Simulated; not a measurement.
**NiPt3: exchange against strain, a fit and a prediction**

One exchange coupling of NiPt3 was computed for several values of isotropic strain. Fit a simple law to all rows but one, and predict the row left out.

Main program and level: unnamed code; PBEsol; plane-wave spin-polarised DFT, collinear, PAW, exchange couplings from one run's states; PAW set soft_1.

## (1) Starting point

The structure is cubic, space group Pm-3m (No. 221). Conventional cell: a = 3.855 Å, b = 3.855 Å, c = 3.855 Å, α = 90.00°, β = 90.00°, γ = 90.00°. Ni has 12 Pt at 2.73 Å nearest. Pt has 4 Ni at 2.73 Å and 8 Pt at 2.73 Å nearest. Farther neighbours are not listed.

Structure file:

```cif
data_structure
_symmetry_space_group_name_H-M 'Pm-3m'
_symmetry_Int_Tables_number 221
_cell_length_a 3.8550
_cell_length_b 3.8550
_cell_length_c 3.8550
_cell_angle_alpha 90.000
_cell_angle_beta 90.000
_cell_angle_gamma 90.000
_cell_volume 57.29
loop_
_atom_site_label
_atom_site_type_symbol
_atom_site_symmetry_multiplicity
_atom_site_Wyckoff_symbol
_atom_site_fract_x
_atom_site_fract_y
_atom_site_fract_z
_atom_site_occupancy
Ni1 Ni 1 a 0.00000 0.00000 0.00000 1
Pt1 Pt 3 c 0.00000 0.50000 0.50000 1
```

## (2) The reference run

Input file input.yaml:

```yaml
crystal:
  lattice:
    - [3.8550366, 0.0, 0.0]
    - [0.0, 3.8550366, 0.0]
    - [0.0, 0.0, 3.8550366]
  atoms:
    - { symbol: Ni, position: [0.0, 0.0, 0.0], spin: 0.6 }
    - { symbol: Pt, position: [0.0, 0.5, 0.5] }
    - { symbol: Pt, position: [0.5, 0.0, 0.5] }
    - { symbol: Pt, position: [0.5, 0.5, 0.0] }
magnetization:
  spin_polarized: true
kpoints:
  mp_grid: { grid: [10, 10, 10] }
  band_path:
    path:
      - [0.0, 0.0, 0.0]
      - [0.0, 0.5, 0.0]
      - [0.5, 0.5, 0.0]
      - [0.0, 0.0, 0.0]
      - [0.5, 0.5, 0.5]
      - [0.0, 0.5, 0.0]
      - [0.5, 0.5, 0.5]
    npoints: 11
hamiltonian:
  xc: pbesol
  pseudopotentials: { kind: paw, paw: { folder: soft_1 }, xc_functional: pbe }
scf:
  occupations: { method: fermi_dirac, width: 0.1 }
  lower_state_search: "off"
output:
  write_bands: true
  eigenstates:
    nscf_kmesh: { grid: [10, 10, 10] }
    top_band: c72
    exchange_couplings: { magnetic: [{ species: Ni }] }
checkpoint:
  read: ground.run
```

Launch:

```bash
dft run input.yaml --threads 4 --pin off --max-ram 8192MiB --backend cpu --events-out ev --progress --plain --runs-dir out
```

Numbers of over 12 decimals in the logs are rounded to 6 here.

The log of the run:

```text
[...]
k-point 0 ↑: bands = [... 32 lower, 21.3194, 21.8726, 22.3171, 22.3171, 22.3171, 23.4281, 23.4281, 23.4281, ... 4 higher]
  k-point 1 ↑: bands = [... 32 lower, 21.3170, 21.7514, 21.8001, 21.8001, 22.3175, 22.7986, 24.2151, 24.2151, ... 4 higher]
  k-point 2 ↑: bands = [... 32 lower, 21.2627, 21.2627, 21.3113, 21.4473, 21.4598, 22.3184, 25.4737, 25.4737, ... 4 higher]
  k-point 55 ↓: bands = [... 32 lower, 21.6414, 21.6414, 21.6414, 21.6884, 21.6884, 21.9534, 21.9534, 21.9534, ... 4 higher]
[key lines of the parts left out:]
SCF converged after 2 iterations
Magnetization: 1.0259 μB (36.5129 up, 35.4871 down)
Free energy (F): -42961.456230 eV
Fermi energy:    21.619432 eV
```

Elapsed: 4.9 min, on 4 threads of Arm Neoverse V1, shared host; peak memory 2.4 GiB; 20 min of CPU time.

The state is ferromagnetic, the couplings are taken by the formula for constrained moments, and E = −Σ J_ij e_i·e_j over ordered pairs of unit vectors. The series follows the Ni–Ni pairs at 5.45 Å that are the strongest in this run. The other runs scale the cell and the atoms with it by 1 + ε, without relaxing, and converge the same order anew.

## (3) The series

| strain ε (%) | J (meV) | mean-field temperature (K) | largest moment (μB) | cheapest rotation on the mesh | gap |
| --- | --- | --- | --- | --- | --- |
| -4 | 0.6418 | 67.6 | 0.39 | not negative | none |
| -2 | 0.9647 | 103 | 0.53 | not negative | none |
| -1 | 1.061 | 115 | 0.59 | not negative | none |
| 0 | 1.126 | 123 | 0.65 | not negative | none |
| +1 | 1.166 | 128 | 0.70 | not negative | none |
| +2 | ? | ? | ? | ? | ? |
| +4 | 1.201 | 131 | 0.82 | not negative | none |

The cheapest rotation is the lowest energy of a small turn of the moments; a negative one marks a state that is not the lowest by its couplings. Wanted: J at strain ε = +2 %.

## (4) The fit

J is a net of several terms, and no law is assured; as a first guess try a power of the distance, |J| ∝ d^(−n), a straight line of ln|J| against ln(1 + ε): ln|J| = a + b ln(1 + ε), with n = −b.

| x = ln(1 + ε) | y = ln\|J\| | x − x̄ | y − ȳ | fit |
| --- | --- | --- | --- | --- |
| -0.04082 | -0.4435 | -0.0372 | -0.449 | -0.2637 |
| -0.02020 | -0.03594 | -0.0166 | -0.0418 | -0.1142 |
| -0.01005 | 0.05921 | -0.00640 | 0.0533 | -0.04055 |
| 0 | 0.1187 | 0.00365 | 0.113 | 0.03235 |
| 0.009950 | 0.1536 | 0.0136 | 0.148 | 0.1045 |
| 0.03922 | 0.1832 | 0.0429 | 0.177 | 0.3168 |

With x̄ = -0.003651 and ȳ = 0.005867, least squares gives b = Σ(x − x̄)(y − ȳ)/Σ(x − x̄)² = 7.253 and a = ȳ − b x̄ = 0.03235. At x = 0.01980 the line gives y = 0.1760, so J = 1.19 meV.

## (5) What came out

```json
{
 "J predicted by the fit": "1.19 meV",
 "J of the withheld run": "1.19 meV",
 "mean-field temperature of the withheld run": "130 K",
 "largest moment of the withheld run": "0.743 μB",
 "its cheapest rotation and gap": "not negative, none"
}
```

In words: The fit predicts 1.19 meV, and the withheld run gave 1.19 meV: a miss of under 1 %. The line holds the rows used within 20 % of J, so the simple law is only rough over this range. No exponent is read from so poor a fit.

What this leaves open: Computed site moments are counted inside spheres whose size follows the cell. Atoms were strained with the cell and not relaxed. Temperatures are mean-field values for classical spins, which lie above the model's own transition. Against total energies, these couplings put the other orders at 2.0 meV («antiferro q=(1/2,1/2,1/2) +−», self-consistent 1.7) and 20 meV («antiferro q=(0,0,1/2) +−», self-consistent 16) a magnetic atom above «ferro +» (free energies at a smearing of 0.1 eV; pairs out to 10.9 Å, the last 1 Å of which moves the sums by up to 1.0e-4 meV; q in fractions of the reciprocal vectors of the smallest cell). Against total energies at zero width, «antiferro q=(1/2,1/2,1/2) +−» would lie lowest, so the choice of state hangs on the smearing. The cell is a computed entry of a database, at its computed volume; whether it is the phase that this substance takes at low temperature was not checked, so the results belong to this structure alone. The program's own search for lower states was off in the run that this rests on.

[Logs and program files are shortened in this print: banners, set-up blocks, solver, clock and traceback lines can be left out without a mark of their own.]

[Logs are printed without paths, hosts, clocks, repeated set-up lines and the standing remarks that a program may print on its own settings, such as how far it seeks lower states.]

[Hosts, paths, dates, database ids (printed as entryN), source tags and the programs' standing remarks are cut or masked in the printed files.]

[Where a cell is said to come from a database of computed structures, the database is the Materials Project.]
